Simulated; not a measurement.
# WSeS (model structure): second-harmonic generation and kin

Aim: the second-order susceptibility of WSeS (model structure), which has no centre of inversion. The cell was made here by substitution or stacking, whether or not such a phase is known.

Main program and level: unnamed code; DFT, PBE, plane-wave PAW, default files, scalar-relativistic, independent-particle optical response without local fields.

**1. Starting point**

The cell holds 3 atoms: 1 W, 1 Se and 1 S. Its edges and angles: a = 3.295 Å, b = 3.295 Å, c = 30.277 Å, α = 90.0°, β = 90.0°, γ = 120.0°. The S of the upper face replaced by Se in a single layer of WS2. Vacuum lies along c. The height across the vacuum is the one that the program set for its solve, not the one typed.

**2. Relaxation**

The structure was built or cut out here, so it is relaxed before any spectrum is computed.

This step: DFT, PBE, plane-wave PAW, default files, scalar-relativistic, relaxation.

Contents of input.yaml:

```yaml
crystal:
  lattice:
    - [3.29540323, 0.0, 0.0]
    - [-1.64770161, 2.85390291, 0.0]
    - [0.0, 0.0, 19.125]
  atoms:
    - { symbol: W, position: [0.0, 0.0, 0.5] }
    - { symbol: Se, position: [0.33333333, 0.66666667, 0.58466425] }
    - { symbol: S, position: [0.33333333, 0.66666667, 0.41533575] }
  periodic: [true, true, false]
kpoints:
  mp_grid: { grid: [9, 9, 1] }
scf:
  occupations: { method: fermi_dirac, width: 0.05 }
hamiltonian:
  xc: pbe
  pseudopotentials: { kind: paw }
output:
  forces: true
  stress: true
relax:
  f_tol: 0.02
  max_steps: 50
  cell: {}
```

On the command line:

```bash
$ dft run input.yaml --threads 4 --pin off --max-ram 8192MiB --backend cpu --events-out ev --progress --plain --runs-dir out
```

Numbers of over 12 decimals in the logs are rounded to 6 here.

What it wrote:

```text
[...]
F+E_penalty+E_count = -16758.01820892 eV   max|allowed force component| = 4.785e-3 eV/Å   (the final SCF, on the basis selected at the relaxed cell)
  cell:  # Å, volume = 277.2754 Å³
    - [3.251885, -2.8486300366872195e-9, 0]
    - [-1.625943, 2.816215, 0]
    - [0, 0, 30.276815125]
  atoms:
    - { symbol: W, position: [-7.553424982797272e-17, -2.5431313850943746e-17, 0.313901] }
    - { symbol: Se, position: [0.333333, 0.666667, 0.370483] }
    - { symbol: S, position: [0.333333, 0.666667, 0.263124] }
[key lines of the parts left out:]
SCF converged after 7 iterations
Free energy (F): -16758.018209 eV
Fermi energy:    -4.570881 eV
P = ½ c Tr σ = 0.0282 N/m
```

Run time: 11 s. Hardware: 4 threads of Arm Neoverse V2, shared host; peak memory 0.56 GiB.

With the open boundary the program solves in a cell lengthened to 30.3 Å along the normal; volumes below are of that cell.

The steps of the relaxation:

```csv
step,energy less that of the first step (eV),largest force component (eV/Å),volume (Å³)
1,0.0000,2.4902,284.75
2,-0.0758,1.6478,275.50
3,-0.1257,0.0878,278.00
4,-0.1262,0.0449,277.46
5,-0.1263,0.0049,277.28
6*,-0.1260,0.0048,277.28
```

Relaxation steps marked * repeat the geometry before them on a plane-wave basis chosen anew for their cell, so energy and pressure can jump there.

Forces are held to the 6 operations that the run works with; a distortion that breaks them can't arise in this run.

```csv
cell as run,before,after,change
a (Å),3.295,3.252,-1.3 %
b (Å),3.295,3.252,-1.3 %
```

The atoms that moved most (Å, along periodic axes as changes of fractional coordinates times the final cell, across vacuum about the mean position):

```csv
atom,dx,dy,dz,length
W1,0.000,0.000,-0.059,0.059
Se2,0.000,0.000,0.035,0.035
S3,0.000,0.000,0.023,0.023
```

Final coordinates:

```xyz
3
Lattice="3.2519 0.0000 0.0000 -1.6259 2.8162 0.0000 0.0000 0.0000 30.2768" Properties=species:S:1:pos:R:3
W     0.0000    0.0000    9.5039
Se    0.0000    1.8775   11.2170
S     0.0000    1.8775    7.9666
```

The relaxation ends with a largest force component of 0.0048 eV/Å.

**3. Ground state and bands**

First the ground state: is it a metal or has it a gap?

This step: DFT, PBE, plane-wave PAW, default files, scalar-relativistic, ground state.

Contents of input.yaml:

```yaml
crystal:
  lattice:
    - [3.2518854072, -2.8e-09, 0.0]
    - [-1.6259427011, 2.8162153742, 0.0]
    - [0.0, 0.0, 30.276815125]
  atoms:
    - { symbol: W, position: [0.0, 0.0, 0.3139007477] }
    - { symbol: Se, position: [0.3333333333, 0.6666666667, 0.3704825065] }
    - { symbol: S, position: [0.3333333333, 0.6666666667, 0.2631239351] }
  periodic: [true, true, false]
kpoints:
  mp_grid: { grid: [9, 9, 1] }
  band_path:
    path:
      - [0.0, 0.0, 0.0]
      - [0.5, 0.0, 0.0]
      - [0.33333333, 0.33333333, 0.0]
      - [0.0, 0.0, 0.0]
    npoints: 20
scf:
  occupations: { method: fermi_dirac, width: 0.05 }
  n_extra_bands: 7
hamiltonian:
  xc: pbe
  pseudopotentials: { kind: paw }
output:
  forces: true
  stress: true
  populations: true
  write_bands: true
  write_density: true
  write_potential: true
  elf: true
  volumetric_format: npy
```

What it wrote:

```text
[...]
Crystal: 3 atoms, lattice volume = 277.275 Å³
Basis set: ecut = 420 eV, 5525 PW (Γ), exchange–correlation on 48×48×432 points (8 copies of the dense FFT grid, shifted against one another)
Bands: 25, of which v1, the nominal top of the filled ones, is band 18 counted from 1 (17 counted from 0)
[...]
k-points: 12 of 81 (time reversal used)
[...]
SCF 1 converged in 9 iterations: F = -16758.018209 eV  dr2 = 4.34e-8
[...]
SCF converged after 9 iterations
Free energy (F): -16758.018209 eV
[...]
Fermi energy:    -4.571040 eV
[...]
```

Elapsed: 7.5 s, on 4 threads; peak memory 0.66 GiB.

Numbers from this step:

| Property | Result |
| --- | --- |
| free energy | -16758.0182 eV |
| Fermi energy | -4.571 eV |
| gap by band count | 1.699 eV |
| electrons | 36 |
| symmetry operations | 6 |
| gap on the path | 1.699 eV |
| least direct gap on the path | 1.699 eV |

There is a gap, 1.70 eV on the path.

**4. Spectrum**

The spectrum is a sum over vertical transitions between filled and empty bands at the fixed density, so many empty bands are needed.

This step: DFT, PBE, plane-wave PAW, default files, scalar-relativistic, independent-particle optical response without local fields.

input.yaml, the sections that differ from step 3:

```yaml
kpoints:
  mp_grid: { grid: [9, 9, 1] }
scf:
  occupations: { method: fixed }
output:
  optics:
    e_range: [0, 15]
    de: 0.05
    sigma: 0.1
    nscf_kmesh: { grid: [18, 18, 1] }
    bands: { spectra_wanted_up_to: 15 }
# crystal, hamiltonian: as in step 3
```

What it wrote:

```text
[...]
Crystal: 3 atoms, lattice volume = 277.275 Å³
Basis set: ecut = 420 eV, 5525 PW (Γ)
Bands: 22, of which v1, the nominal top of the filled ones, is band 18 counted from 1 (17 counted from 0)
Symmetry: 6 space group operations
[...]
k-points: 12 of 81 (time reversal used)
[...]
SCF iter   1: F=—  HF=-16758.018053 eV  |F-HF|=—  |Δ(HF+E_count)|=         —  Δρ=2.67e-3  dr2=1.09e-1  ethr=1.77e-3  ⟨swp⟩=7.2  Hψ=1422  notcnv=0  defer=22
[...]
SCF iter  13: F=-16758.018199 eV  HF=-16758.018199 eV  |F-HF|=7.28e-12  |Δ(HF+E_count)|=  4.37e-11  Δρ=1.05e-8  dr2=1.19e-12  ethr=1.00e-12  ⟨swp⟩=2.9  Hψ=553  notcnv=0
SCF 1 converged in 13 iterations: F = -16758.018199 eV  dr2 = 1.19e-12
[...]
NSCF: frozen V_eff on 37 k-points
[...]
output.optics: what the bands over the 69 summed would add to eps1, eps2 and the energy-loss function is held between a lower and an upper bound (7 Lanczos steps). eps1, eps2 and their loss function (loss_summed_bands) are given on every row as the summed bands alone make them. Along an axis, on a row where the two bounds hold the loss function to about 1 % of the greater of itself and 0.5 % of |1/eps|, its cell (loss_completed) is given, with the completed eps1 and eps2 that it is formed of (a cell that is left empty reads nan in the table and null in the record). The two bounds hold it so along every axis on all 301 rows up to 15.000 eV. [rest of the remark cut]
SCF converged after 13 iterations
Free energy (F): -16758.018199 eV
[...]
Internal energy: -16758.018199 eV  (E = F + TS)
E sigma→0 (E₀):  -16758.018199 eV
Fermi energy:    -5.423485 eV
[...]
--- Band table (eV; the first three rows and the last of 12) ---
  k-point 0: bands = [... 14 lower, -7.6278, -6.6929, -6.6929, -5.4846, -2.5192, -2.5192, -2.2849, -2.2849]
  k-point 1: bands = [... 14 lower, -7.9370, -6.9353, -6.7229, -5.5793, -2.9060, -2.6785, -2.5263, -2.1556]
  k-point 2: bands = [... 14 lower, -7.9288, -7.1037, -7.0232, -6.0568, -3.3719, -2.8721, -2.4971, -1.5499]
  k-point 11: bands = [... 14 lower, -9.2024, -8.6569, -7.7330, -5.4235, -3.7244, -2.3216, -1.6772, -0.2445]
```

Run time: 63 s. Hardware: 4 threads; peak memory 1.4 GiB; 4.1 min of CPU time.

The column dr2 measures how far the density is from self-consistency, as an energy; F and HF (Harris–Foulkes) agree once it is small.

Read-outs, printed or worked out from the files:

| Quantity | Value |
| --- | --- |
| static polarisability along x | 7.146 Å |
| onset (0.5 % absorbance, or the direct gap if higher) | 1.699 eV |
| strongest absorbance peak | 4.020 eV |
| peak absorbance | 20.63 % |
| least direct gap on the mesh | 1.699 eV |
| bands summed | 69 |
| spectra valid up to | 21.88 eV |
| program's estimate of the k-sum error in Im epsilon | 0.11 % |
| electrons in the f-sum | 22.39 |

The absorbance of the free sheet, E ∥ x or y has structure finer than the step of the table below, so its rows give means over 0.5 eV, whole bins alone (the curve runs from 0 to 15 eV). Peaks (eV: height): 3.05: 20.3, 4.00: 20.6, 5.35: 17.9, 6.40: 18.9, 7.05: 18.1, 8.20: 11.2, 10.90: 14.9.

The absorbance of the free sheet, E ∥ x or y by photon energy; means over each step:

photon energy (eV), absorbance of the free sheet, E ∥ x or y (%) and a bar:
```
      1.0        0.0 
      1.5        0.5 #
      2.0        4.2 #######
      2.5       11.8 ###################
      3.0       17.2 ############################
      3.5       14.8 ########################
      4.0       18.5 ##############################
      4.5       16.5 ###########################
      5.0       13.8 ######################
      5.5       16.6 ###########################
      6.0       15.0 ########################
      6.5       16.3 ###########################
      7.0       14.9 ########################
      7.5        8.6 ##############
      8.0       10.5 #################
      8.5        9.1 ###############
      9.0       10.0 ################
      9.5       11.5 ###################
     10.0       12.2 ####################
     10.5       13.2 #####################
     11.0       13.8 ######################
     11.5       11.7 ###################
     12.0       10.5 #################
     12.5       10.8 ##################
     13.0        9.4 ###############
     13.5        7.8 #############
     14.0        7.9 #############
     14.5        7.3 ############
```

**5. Second-order susceptibility**

Perturbation theory gives the static χ(2) as a third derivative of the energy, with local fields and without empty bands; it vanishes with a centre of inversion.

This step: DFT, PBE, plane-wave PAW, default files, scalar-relativistic, static second-order response by perturbation theory.

input.yaml: that of step 4 with these lines changed.

```diff
@@ -17,8 +17,3 @@
   pseudopotentials: { kind: paw }
-output:
-  optics:
-    e_range: [0, 15]
-    de: 0.05
-    sigma: 0.1
-    nscf_kmesh: { grid: [18, 18, 1] }
-    bands: { spectra_wanted_up_to: 15 }
+dielectric:
+  raman: true
```

What it wrote:

```text
[...]
Crystal: 3 atoms, lattice volume = 277.275 Å³
Basis set: ecut = 420 eV, 5525 PW (Γ), exchange–correlation on 48×48×432 points (8 copies of the dense FFT grid, shifted against one another)
Bands: 22, of which v1, the nominal top of the filled ones, is band 18 counted from 1 (17 counted from 0)
[...]
k-points: 25 of 81 (irreducible under 2 space group operations, time reversal used)
[...]
SCF 1 converged in 11 iterations: F = -16758.018209 eV  dr2 = 3.44e-11
[...]
DFPT response loops at Γ: preconditioner auto → none (the input reference at scf.mixing.eps_inf says where Resta's filter doesn't serve); β = 0.50; Broyden in place of MSR1
[...]
Bands: 19, of which v1, the nominal top of the filled ones, is band 18 counted from 1 (17 counted from 0)
k-points: 171
[...]
SCF 1 converged in 7 iterations: F = -16758.008636 eV  dr2 = 5.95e-11
[...]
SCF converged after 11 iterations
Free energy (F): -16758.018209 eV
[...]
Fermi energy:    -5.423651 eV
[...]
ε∞ (high-frequency dielectric tensor):
[...]
α∞ (the layer's polarisability for a field applied outside it; Å, Gaussian; ε∞ is over the cell's 30.277 Å):
[...]
solved inside a basis spanned on kpoints, on 18×18×2 k-points transformed towards the longest dipole: ε∞ is read to err by 1.1e-2, Z* by 1.7e-2 e (field_mesh: kpoints solves on kpoints); Z* is corrected for what the basis lacks
[...]
```

It took 11 min on 4 threads; peak memory 2.8 GiB.

This step gave:

- largest chi(2) component at low energy: 17.29 nm pm/V

Static second-order susceptibility; symmetry ties some of these components together, cell value times cell height. Chi2, by row:

```csv
component,χ(2) (nm·pm/V)
xxy,17.29
xxz,-1.41
yyy,-17.29
yyz,-1.41
zzz,-0.09
```

**6. What came out**

```json
{"gap on the path": "1.70 eV", "least direct gap on the path": "1.70 eV", "static polarisability along x": "7.15 Å", "onset (0.5 % absorbance, or the direct gap if higher)": "1.70 eV", "strongest absorbance peak": "4.02 eV", "peak absorbance": "20.6 %", "largest chi(2) component at low energy (second-order susceptibility)": "17.3 nm pm/V"}
```

What this shows: The largest component at low energy is 17.3 nm pm/V. In the base spectrum excitons and phonon-assisted transitions are missing, and so are local fields; PBE gaps are as a rule too small, which pulls the onset down and the polarisability up. In the base run ε includes the program's bounded estimate of what the bands above those summed add. Spin-orbit coupling is left out although heavy atoms are present. In the base run the cell is 30.3 Å high, and the in-plane polarisability is (ε − 1) times that height over 4π; a run in another cell uses its own height.

[Logs are printed without paths, hosts, clocks, repeated set-up lines and the standing remarks that a program may print on its own settings, such as how far it seeks lower states.]

[Hosts, paths, dates, database ids (printed as entryN), source tags and the programs' standing remarks are cut or masked in the printed files.]
